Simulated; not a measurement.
# Meshes and cutoff for the phonons of KI (Pm-3m)

Wanted: convergence of the phonons of KI (Pm-3m) against cost.

Program: an electronic-structure code. Level of theory: DFT LDA, scalar-relativistic, plane waves, PAW; PAW set soft_1. Results are calculated unless marked as measured.

## (1) The structure

Symmetry: Pm-3m, No. 221, cubic system. Conventional cell: a = 4.121 Å, b = 4.121 Å, c = 4.121 Å, α = 90.00°, β = 90.00°, γ = 90.00°. Nearest to K lie 8 I at 3.57 Å. I has 8 K at 3.57 Å nearest. Farther neighbours and most contacts between anions are not listed.

As a file:

```cif
data_structure
_symmetry_space_group_name_H-M 'P 1'
_symmetry_Int_Tables_number 1
_cell_length_a 4.1213
_cell_length_b 4.1213
_cell_length_c 4.1213
_cell_angle_alpha 90.000
_cell_angle_beta 90.000
_cell_angle_gamma 90.000
_cell_volume 70.00
loop_
_atom_site_label
_atom_site_type_symbol
_atom_site_fract_x
_atom_site_fract_y
_atom_site_fract_z
_atom_site_occupancy
K1 K 0.00000 0.00000 0.00000 1
I2 I 0.50000 0.50000 0.50000 1
```

## (2) Tight relaxation

Phonons need a cell at rest on their own settings, so the relaxation is repeated with tight tolerances on forces and stress on the k mesh and occupations of the first response run.

Input file input.yaml:

```yaml
crystal:
  lattice:
    - [4.1212982308, 0.0, 0.0]
    - [0.0, 4.1212982308, 0.0]
    - [0.0, 0.0, 4.1212982308]
  atoms:
    - { symbol: K, position: [0.0, 0.0, 0.0] }
    - { symbol: I, position: [0.5, 0.5, 0.5] }
kpoints:
  mp_grid: { grid: [8, 8, 8] }
hamiltonian:
  xc: lda
  pseudopotentials: { kind: paw, paw: { folder: soft_1 }, xc_functional: pbe }
scf:
  occupations: { method: fixed }
output:
  forces: true
  stress: true
  eigenvalues: true
  write_density: true
  write_potential: true
  elf: true
  volumetric_format: npy
relax:
  adjacent_minimum: "off"
  f_tol: 0.001
  max_steps: 60
  cell: { stress_tol: 0.01 }
```

Command:

```console
$ dft run input.yaml --threads 4 --pin off --max-ram 10240MiB --backend cpu --events-out ev --progress --plain --runs-dir out
```

Numbers of over 12 decimals in the logs are rounded to 6 here.

Log:

```text
Engine: dft, x86_64-unknown-linux-gnu
Pseudopotentials: kind: paw
Pseudopotential: K, paw, valence charge 9, recommended cutoff 420 eV (normal), soft_1/K.paw
Pseudopotential: I, paw, valence charge 17, recommended cutoff 420 eV (normal), soft_1/I.paw
Functional definition: SPW92
  exchange = slater_x
  correlation = pw_c
Crystal: 2 atoms, lattice volume = 70.001 Å³
[...]
--- Relaxed structure (1 steps of the walk, 1 accepted, 1 SCFs on fresh bases) ---
  F+E_penalty+E_count = -8855.11311365 eV   max|allowed force component| = 1.594e-30 eV/Å   (the final SCF, on the basis selected at the relaxed cell)
  cell:  # Å, volume = 70.0007 Å³
    - [4.1212982308, 0.0, 0.0]
    - [0.0, 4.1212982308, 0.0]
    - [0.0, 0.0, 4.1212982308]
  atoms:
    - { symbol: K, position: [0.0, 0.0, 0.0] }
    - { symbol: I, position: [0.5, 0.5, 0.5] }
[key lines of the parts left out:]
SCF converged after 6 iterations
Free energy (F): -8855.113114 eV
Fermi energy:    4.893675 eV
P = ⅓ Tr σ = -0.0099 GPa (-0.099 kbar)
```

It took 1.2 s on 4 threads of Intel Xeon Platinum 8488C (Sapphire Rapids), shared host; peak memory 0.4 GiB; 4 s of CPU time.

Little changed from the start: no atom moved by 0.005 Å and no cell edge by 0.1 %.

Numbers from this step:

| Property | Result |
| --- | --- |
| pressure | -0.009898 GPa |
| gap on the k-mesh | 3.322 eV |
| volume per atom | 35.00 Å³ |
| direct gap on mesh | 3.533 eV |

Electrostatic potential energy in the ac plane at fractional y = 0.000, with atoms of K within 0.2 Å of it. With pseudopotentials it is smooth inside the atoms' cores, unlike the true potential.

Ten even steps from '_' (-39 eV) to '@' (10 eV), each cell a mean:
```
____--##%%@@@@@@@@@@%%**..__
..::++%%@@@@@@@@@@@@%%##==..
++**%%%%@@@@@@@@@@@@@@%%##**
%%%%@@@@@@@@@@@@@@@@@@@@%%%%
@@@@@@@@@@@@@@@@@@@@@@@@@@@@
@@@@@@@@@@@@@@@@@@@@@@@@@@@@
@@@@@@@@@@@@@@@@@@@@@@@@@@@@
@@@@@@@@@@@@@@@@@@@@@@@@@@@@
@@@@@@@@@@@@@@@@@@@@@@@@@@@@
%%@@@@@@@@@@@@@@@@@@@@@@@@%%
**##%%@@@@@@@@@@@@@@@@%%%%##
::--**%%@@@@@@@@@@@@@@%%++--
____--##@@@@@@@@@@@@%%**::__
____::**%%@@@@@@@@@@%%++..__
```
Columns run along a (4.1 Å; values clipped at the 3rd and 97th percentile), rows up along c (4.1 Å). Atoms in or near the plane, at fractional coordinates: K at (0.00, 0.00).

ELF in the ac plane at fractional y = 0.000, with atoms of K within 0.2 Å of it. It is the smooth field of the valence electrons, not physical close to the nuclei.

Values, 14 rows by 14 columns, each cell a mean:
```
0.72 0.82 0.87 0.75 0.27 0.04 0.01 0.01 0.01 0.06 0.48 0.80 0.87 0.79
0.86 0.87 0.82 0.60 0.14 0.02 0.01 0.02 0.01 0.03 0.30 0.69 0.86 0.87
0.82 0.78 0.57 0.25 0.04 0.02 0.03 0.03 0.02 0.02 0.08 0.33 0.69 0.80
0.54 0.44 0.20 0.06 0.02 0.03 0.05 0.05 0.04 0.03 0.03 0.08 0.30 0.48
0.08 0.05 0.02 0.02 0.03 0.05 0.06 0.07 0.06 0.05 0.03 0.02 0.03 0.06
0.01 0.01 0.02 0.03 0.05 0.06 0.07 0.07 0.07 0.06 0.04 0.02 0.01 0.01
0.01 0.01 0.02 0.04 0.06 0.07 0.08 0.08 0.07 0.07 0.05 0.03 0.02 0.01
0.01 0.01 0.02 0.03 0.05 0.07 0.07 0.08 0.07 0.06 0.05 0.03 0.01 0.01
0.05 0.03 0.02 0.02 0.04 0.05 0.07 0.07 0.06 0.05 0.03 0.02 0.02 0.04
0.32 0.24 0.08 0.03 0.02 0.04 0.05 0.06 0.05 0.03 0.02 0.04 0.14 0.27
0.78 0.73 0.47 0.18 0.03 0.02 0.03 0.04 0.03 0.02 0.06 0.25 0.60 0.75
0.87 0.86 0.76 0.47 0.08 0.02 0.02 0.02 0.02 0.02 0.20 0.57 0.82 0.87
0.77 0.84 0.86 0.73 0.24 0.03 0.01 0.01 0.01 0.05 0.44 0.78 0.87 0.82
0.59 0.77 0.87 0.78 0.32 0.05 0.01 0.01 0.01 0.08 0.54 0.82 0.86 0.72
```
Columns run along a (4.1 Å), rows up along c (4.1 Å). Atoms in or near the plane, at fractional coordinates: K at (0.00, 0.00).

Valence density in the ac plane at fractional y = 0.000, with atoms of K within 0.2 Å of it. It is the smooth field of the valence electrons, not physical close to the nuclei.

Ten even steps from '_' (0.0 e/Å³) to '@' (4.3 e/Å³), each cell a mean:
```
@@%%==..______________..++%%
**++::________________..--++
::..____________________....
____________________________
____________________________
____________________________
____________________________
____________________________
____________________________
____________________________
....______________________..
==--..__________________::==
@@##--..______________..++%%
@@@@==..______________::**@@
```
Columns run along a (4.1 Å), rows up along c (4.1 Å). Atoms in or near the plane, at fractional coordinates: K at (0.00, 0.00).

The forces vanish by symmetry and the pressure is -0.010 GPa, within the tolerances set. The cell now holds 35.00 Å³/atom.

## (3) Phonons on a q mesh

Stability and thermal properties need the whole zone. Linear response on a 4×4×4 q mesh gives force constants as far as a supercell of that size would, and the tensors from the zone-centre run are typed in so that the long-range dipole term is interpolated apart.

input.yaml, the sections that differ from step 2:

```yaml
output:
  eigenvalues: true
phonons:
  method: dfpt
  qmesh: [4, 4, 4]
  temperatures: { t_max: 1000, t_step: 50 }
  qpath:
    path:
      - [[0.0, 0.0, 0.0], [0.0, 0.5, 0.0], [0.5, 0.5, 0.0], [0.0, 0.0, 0.0], [0.5, 0.5, 0.5], [0.0, 0.5, 0.0]]
      - [[0.5, 0.5, 0.5], [0.5, 0.5, 0.0]]
    npoints: 10
  non_analytic_term:
    high_frequency_dielectric_tensor: [[3.5745, 0.0, 0.0], [0.0, 3.5745, 0.0], [0.0, 0.0, 3.5745]]
    born_effective_charges:
      - { species: K, tensor: [[1.2233, 0.0, 0.0], [0.0, 1.2233, 0.0], [0.0, 0.0, 1.2233]] }
      - { species: I, tensor: [[-1.2233, 0.0, 0.0], [0.0, -1.2233, 0.0], [0.0, 0.0, -1.2233]] }
    source: "zone-centre run at this cell"
# crystal, kpoints, hamiltonian, scf: as in step 2
# relax: removed
```

Log:

```text
[...]
Crystal: 2 atoms, lattice volume = 70.001 Å³
Basis set: ecut = 420 eV, 1357 PW (Γ), exchange–correlation on 60×60×60 points (8 copies of the dense FFT grid, shifted against one another)
Bands: 17, of which v1, the nominal top of the filled ones, is band 13 counted from 1 (12 counted from 0)
Symmetry: 48 space group operations
k-points: 35 of 512
[...]
SCF iter   1: F=—  HF=-8856.382676 eV  |F-HF|=—  |Δ(HF+E_count)|=         —  Δρ=4.63e-2  dr2=3.00e0  ethr=3.10e-3  ⟨swp⟩=4.2  Hψ=2695  notcnv=0  defer=51
[...]
SCF iter   9: F=-8855.113114 eV  HF=-8855.113114 eV  |F-HF|=1.09e-11  |Δ(HF+E_count)|=  4.07e-10  Δρ=1.23e-7  dr2=8.65e-12  ethr=1.00e-12  ⟨swp⟩=10.9  Hψ=4822  notcnv=0
SCF 1 converged in 9 iterations: F = -8855.113114 eV  dr2 = 8.65e-12
[...]
NSCF: frozen V_eff on 35 k-points
[...]
DFPT response loops at q = (0, 0, 0) (fractional): preconditioner auto → none (the input reference at scf.mixing.eps_inf says where Resta's filter doesn't serve); β = 0.50; Broyden in place of MSR1
[...]
SCF converged after 9 iterations
Free energy (F): -8855.113114 eV
[...]
Internal energy: -8855.113114 eV  (E = F + TS)
E sigma→0 (E₀):  -8855.113114 eV
Fermi energy:    4.893675 eV
[...]
--- Band table (eV; the first three rows and the last of 35) ---
  k-point 0: bands = [... 9 lower, -6.7266, 4.4536, 4.4536, 4.4536, 8.2159, 9.1788, 9.1788, 13.2545]
  k-point 1: bands = [... 9 lower, -6.6380, 3.9361, 4.4615, 4.4615, 8.6138, 9.2998, 9.6808, 13.1931]
  k-point 2: bands = [... 9 lower, -6.4459, 3.0228, 4.4802, 4.4802, 9.2894, 9.6569, 10.9225, 13.1282]
  k-point 34: bands = [... 9 lower, -6.0075, 2.8036, 2.8036, 2.8036, 10.3878, 10.3878, 10.3878, 13.9785]
--- Phonons (Γ-DFPT): 2 representative perturbations + reference (Σ response iterations 6) ---
  ASR residual: 1.722e-5 → 0.000e0 eV/Å²; symmetrization residual: 2.352e-6 eV/Å²
  ASR residual per site (eV/Å²): 9.23e-7 1.72e-5
  Γ frequencies (cm⁻¹): 0.00 0.00 0.00 88.12 88.12 88.12
--- Phonons (arbitrary-q DFPT): 10 irreducible q on the 4×4×4 mesh ---
  q = [0.0000, 0.0000, 0.0000] (star 1, of the zone-centre solve; hermiticity 5.51e-6, symmetrization 5.90e-11): -0.00 -0.00 -0.00 88.12 88.12 88.12
  q = [0.0000, 0.0000, 0.2500] (star 6, 4 solved perturbations in 640 linear systems a pass and spin channel, the states on 200 of 512 k-point pairs; hermiticity 3.28e-6, symmetrization 1.49e-11): 24.08 24.08 58.91 81.87 81.87 135.44
[...]
q = [0.0000, 0.2500, -0.5000] (star 12, 6 solved perturbations on 200 of 512 k-point pairs; hermiticity 3.07e-6, symmetrization 1.69e-13): 33.60 61.03 70.40 71.41 95.77 117.77
[...]
sum rule: each row above includes the acoustic sum rule's correction from the zone centre's row sums; it moved no ω² by more than (0.19 cm⁻¹)²
  mesh force constants: q→R imaginary residual 1.56e-18; ASR residual 1.722e-5 → 0.000e0 eV/Å²; symmetrization residual 6.661e-16 eV/Å²
  interpolated dispersion: 63 rows × 6 modes
  density of states and harmonic sums: on the 16×16×16 q-mesh, interpolated from the force constants of a 4×4×4 supercell (with the dipole–dipole term of supplied tensors)
  largest difference from the sums on the solved wave vectors: F 1.17e-2 eV, S 1.57e-5 and C_V 3.97e-6 eV/K
  zero-point energy: 0.028164 eV/cell   skipped modes (ω ≤ 0): 3   left out of the sums: 1.22e-4 of the cell's modes: C_V's classical limit lies that fraction below 3 k_B per atom; for a crystal, a wire or a layer, F and S can be off by more, and a phonons.interpolated_qmesh denser along its periods is the remedy for the sampling
```

Run time: 92 s. Hardware: 4 threads; peak memory 1.1 GiB.

Numbers from this step:

| Property | Result |
| --- | --- |
| sum-rule residual before enforcement | 1.72e-5 eV/Å² |
| lowest frequency on the path | 0 cm⁻¹ |
| point group | m-3m |
| highest frequency on the path or at a solved wavevector | 137.5 cm⁻¹ |
| mean frequency | 75.7 cm⁻¹ |
| Debye temperature (second moment) | 149 K |
| logarithmic mean frequency | 70.4 cm⁻¹ |
| highest optical mode at the zone centre (no LO-TO term) | 88.12 cm⁻¹ |
| lowest optical zone-centre mode | 88.12 cm⁻¹ |
| lowest mode on the q mesh (acoustic modes at Γ apart) | 24.08 cm⁻¹ |
| zero-point energy per atom | 14.08 meV |
| heat capacity at 300 K | 24.64 J/(mol atoms K) |
| vibrational entropy at 300 K | 52.19 J/(mol atoms K) |

Frequencies (cm⁻¹) solved at each irreducible wavevector; negative means imaginary. Frequencies by wavevector, by row:

| q in reciprocal lattice units | star | mode 1 | mode 2 | mode 3 | mode 4 | mode 5 | mode 6 |
| --- | --- | --- | --- | --- | --- | --- | --- |
| 0 0 0 | 1 | 0 | 0 | 0 | 88.1 | 88.1 | 88.1 |
| 0 0 0.25 | 6 | 24.1 | 24.1 | 58.9 | 81.9 | 81.9 | 135.4 |
| 0 0 -0.5 | 3 | 37.9 | 37.9 | 73.1 | 73.1 | 81.9 | 137.5 |
| 0 0.25 0.25 | 12 | 28.6 | 50.3 | 66.7 | 77.2 | 98.8 | 113.9 |
| 0 0.25 -0.5 | 12 | 33.6 | 61 | 70.4 | 71.4 | 95.8 | 117.8 |
| 0 -0.5 -0.5 | 3 | 28.1 | 65.7 | 65.7 | 69.7 | 108.4 | 108.4 |
| 0.25 0.25 0.25 | 8 | 54.5 | 54.5 | 66.9 | 94.2 | 94.2 | 101.4 |
| 0.25 0.25 -0.5 | 12 | 58.9 | 59.5 | 68.7 | 88.5 | 94.4 | 109.4 |
| 0.25 -0.5 -0.5 | 6 | 57.5 | 68.7 | 68.7 | 88 | 105.4 | 105.4 |
| -0.5 -0.5 -0.5 | 1 | 71.6 | 71.6 | 71.6 | 102.4 | 102.4 | 102.4 |

Interpolated from a 4×4×4 q mesh, with the LO-TO term (at Γ the limit along the path; where Γ stands inside the path, tables give the limit on arrival). Phonon branches along the path, in cm⁻¹:

| point | branch 1 | branch 2 | branch 3 | branch 4 | branch 5 | branch 6 |
| --- | --- | --- | --- | --- | --- | --- |
| Γ | 0 | 0 | 0 | 88 | 88 | 133 |
| halfway | 24 | 24 | 59 | 82 | 82 | 135 |
| X | 38 | 38 | 73 | 73 | 82 | 138 |
| halfway | 34 | 61 | 70 | 71 | 96 | 118 |
| M | 28 | 66 | 66 | 70 | 108 | 108 |
| halfway | 29 | 50 | 67 | 77 | 99 | 114 |
| Γ | 0 | 0 | 0 | 88 | 88 | 133 |
| halfway | 54 | 54 | 67 | 94 | 94 | 101 |
| R | 72 | 72 | 72 | 102 | 102 | 102 |
| halfway | 59 | 60 | 69 | 88 | 94 | 109 |
| X | 38 | 38 | 73 | 73 | 82 | 138 |
| jump to R | 72 | 72 | 72 | 102 | 102 | 102 |
| halfway | 58 | 69 | 69 | 88 | 105 | 105 |
| M | 28 | 66 | 66 | 70 | 108 | 108 |

The phonon branches as a text plot (rows in cm⁻¹):

```
    135 |*********               **                     **
    129 |         *             *  **                  *
    123 |          *           *                      *
    117 |                     *      **              *
    112 |           ***      *         *            *
    106 |            ********                    ***       ******
    100 |           *      ***          ***********       *
     95 |                     **       ****       ***      **
     89 |**       **            *******             ***      *
     83 |  **  ***            **                     * ***
     77 |    **              *                        **      *
     72 |     ***************               ******** ********  **
     66 |    *      ******   *          *****    ****      * ****
     60 |   *             *   *        * **        **       **
     54 |          *       **           *            *
     49 |         *          *       ***              *
     43 |                     **                       *      *
     37 |  *   *****                ***                 **     *
     32 |     *     *** *****  **                               *
     26 | * **         *     **     *
     20 |                      **  *
     14 |* *                    ** *
      9 | *                      *
      3 |*                        *
         Γ      X      M          Γ            R        X|R     M
```

Symmetry leaves 10 wavevectors to solve. The lowest mode among them, the acoustic zeros apart, lies at q = (0, 0, 0.25) and is real, 24.1 cm⁻¹.

## (4) Another q mesh, q mesh 2×2×2

The q mesh is changed to 2×2×2, to see how far the force constants must reach.

Changes to input.yaml since step 3:

```diff
@@ -19,3 +19,3 @@
   method: dfpt
-  qmesh: [4, 4, 4]
+  qmesh: [2, 2, 2]
   temperatures: { t_max: 1000, t_step: 50 }
```

Log:

```text
[...]
Crystal: 2 atoms, lattice volume = 70.001 Å³
Basis set: ecut = 420 eV, 1357 PW (Γ), exchange–correlation on 60×60×60 points (8 copies of the dense FFT grid, shifted against one another)
Bands: 17, of which v1, the nominal top of the filled ones, is band 13 counted from 1 (12 counted from 0)
Symmetry: 48 space group operations
k-points: 35 of 512
[...]
SCF iter   1: F=—  HF=-8856.382676 eV  |F-HF|=—  |Δ(HF+E_count)|=         —  Δρ=4.63e-2  dr2=3.00e0  ethr=3.10e-3  ⟨swp⟩=4.2  Hψ=2695  notcnv=0  defer=51
[...]
SCF iter   9: F=-8855.113114 eV  HF=-8855.113114 eV  |F-HF|=1.09e-11  |Δ(HF+E_count)|=  4.07e-10  Δρ=1.23e-7  dr2=8.65e-12  ethr=1.00e-12  ⟨swp⟩=10.9  Hψ=4822  notcnv=0
SCF 1 converged in 9 iterations: F = -8855.113114 eV  dr2 = 8.65e-12
[...]
SCF converged after 9 iterations
Free energy (F): -8855.113114 eV
[...]
Internal energy: -8855.113114 eV  (E = F + TS)
E sigma→0 (E₀):  -8855.113114 eV
Fermi energy:    4.893675 eV
[...]
--- Band table (eV; the first three rows and the last of 35) ---
  k-point 0: bands = [... 9 lower, -6.7266, 4.4536, 4.4536, 4.4536, 8.2159, 9.1788, 9.1788, 13.2545]
  k-point 1: bands = [... 9 lower, -6.6380, 3.9361, 4.4615, 4.4615, 8.6138, 9.2998, 9.6808, 13.1931]
  k-point 2: bands = [... 9 lower, -6.4459, 3.0228, 4.4802, 4.4802, 9.2894, 9.6569, 10.9225, 13.1282]
  k-point 34: bands = [... 9 lower, -6.0075, 2.8036, 2.8036, 2.8036, 10.3878, 10.3878, 10.3878, 13.9785]
[...]
ASR residual: 1.722e-5 → 0.000e0 eV/Å²; symmetrization residual: 2.352e-6 eV/Å²
  ASR residual per site (eV/Å²): 9.23e-7 1.72e-5
  Γ frequencies (cm⁻¹): 0.00 0.00 0.00 88.12 88.12 88.12
--- Phonons (arbitrary-q DFPT): 4 irreducible q on the 2×2×2 mesh ---
[...]
interpolated dispersion: 63 rows × 6 modes
[...]
```

The job ended after 21 s (4 threads; peak memory 0.7 GiB).

Numbers from this step:

```
mean frequency                                        : 75.4 cm⁻¹
logarithmic mean frequency                            : 69.4 cm⁻¹
lowest mode on the q mesh (acoustic modes at Γ apart) : 28.1 cm⁻¹
zero-point energy per atom                            : 14.03 meV
heat capacity at 300 K                                : 24.63 J/(mol atoms K)
vibrational entropy at 300 K                          : 52.52 J/(mol atoms K)
```

Frequencies (cm⁻¹) solved at each irreducible wavevector; negative means imaginary. Frequencies by wavevector, by row:

| q in reciprocal lattice units | star | mode 1 | mode 2 | mode 3 | mode 4 | mode 5 | mode 6 |
| --- | --- | --- | --- | --- | --- | --- | --- |
| 0 0 0 | 1 | 0 | 0 | 0 | 88.1 | 88.1 | 88.1 |
| 0 0 -0.5 | 3 | 37.9 | 37.9 | 73.1 | 73.1 | 81.9 | 137.5 |
| 0 -0.5 -0.5 | 3 | 28.1 | 65.7 | 65.7 | 69.7 | 108.4 | 108.4 |
| -0.5 -0.5 -0.5 | 1 | 71.6 | 71.6 | 71.6 | 102.4 | 102.4 | 102.4 |

Interpolated from a 2×2×2 q mesh, rough between the solved points, with the LO-TO term (at Γ the limit along the path; where Γ stands inside the path, tables give the limit on arrival). The phonon branches at the labelled points (cm⁻¹):

| point | branch 1 | branch 2 | branch 3 | branch 4 | branch 5 | branch 6 |
| --- | --- | --- | --- | --- | --- | --- |
| Γ | 0 | 0 | 0 | 88 | 88 | 133 |
| halfway | 24 | 24 | 57 | 82 | 82 | 135 |
| X | 38 | 38 | 73 | 73 | 82 | 138 |
| halfway | 33 | 58 | 71 | 72 | 95 | 122 |
| M | 28 | 66 | 66 | 70 | 108 | 108 |
| halfway | 28 | 46 | 65 | 77 | 102 | 117 |
| Γ | 0 | 0 | 0 | 88 | 88 | 133 |
| halfway | 50 | 50 | 66 | 95 | 95 | 107 |
| R | 72 | 72 | 72 | 102 | 102 | 102 |
| halfway | 55 | 56 | 69 | 86 | 96 | 113 |
| X | 38 | 38 | 73 | 73 | 82 | 138 |
| jump to R | 72 | 72 | 72 | 102 | 102 | 102 |
| halfway | 54 | 68 | 68 | 88 | 106 | 106 |
| M | 28 | 66 | 66 | 70 | 108 | 108 |

The phonon branches as a text plot (rows in cm⁻¹):

```
    135 |*********               **                     **
    129 |         **           **  **                  *
    123 |                     *                       *
    117 |           *        *       **              *
    112 |            **   ***          *            *
    106 |            ********           *****    ***       ******
    100 |           *        **            *********      *
     95 |                      *     ******       * **     **
     89 |**       **            *****              ** *      *
     83 |  **  ***            **                     * ***
     77 |    **   *          *                        **      *
     72 |     ***************                ****************  **
     66 |    *       ****    *          *****    **        * ****
     60 |           *    **            *           *        *
     54 |   *      *       ** *          **         *        *
     49 |         *          *       ** *            **
     43 |                      *       *              **      *
     37 |  *   *****          *     *                   **     *
     32 |     *     ***  ****  **    **                         *
     26 | * **         **    **
     20 |                      **  **
     14 |* *                    **
      9 | *                      * *
      3 |*                        *
         Γ      X      M          Γ            R        X|R     M
```

The mean frequency is 75.4 cm⁻¹, -0.3 cm⁻¹ against the base run.

On this path the spectrum ends at 138 cm⁻¹ (at X). No branch goes imaginary on this path.

(Part 1 of 4 ends here.)

[Logs are printed without paths, hosts, clocks, repeated set-up lines and the standing remarks that a program may print on its own settings, such as how far it seeks lower states.]

[Hosts, paths, dates, database ids (printed as entryN), source tags and the programs' standing remarks are cut or masked in the printed files.]
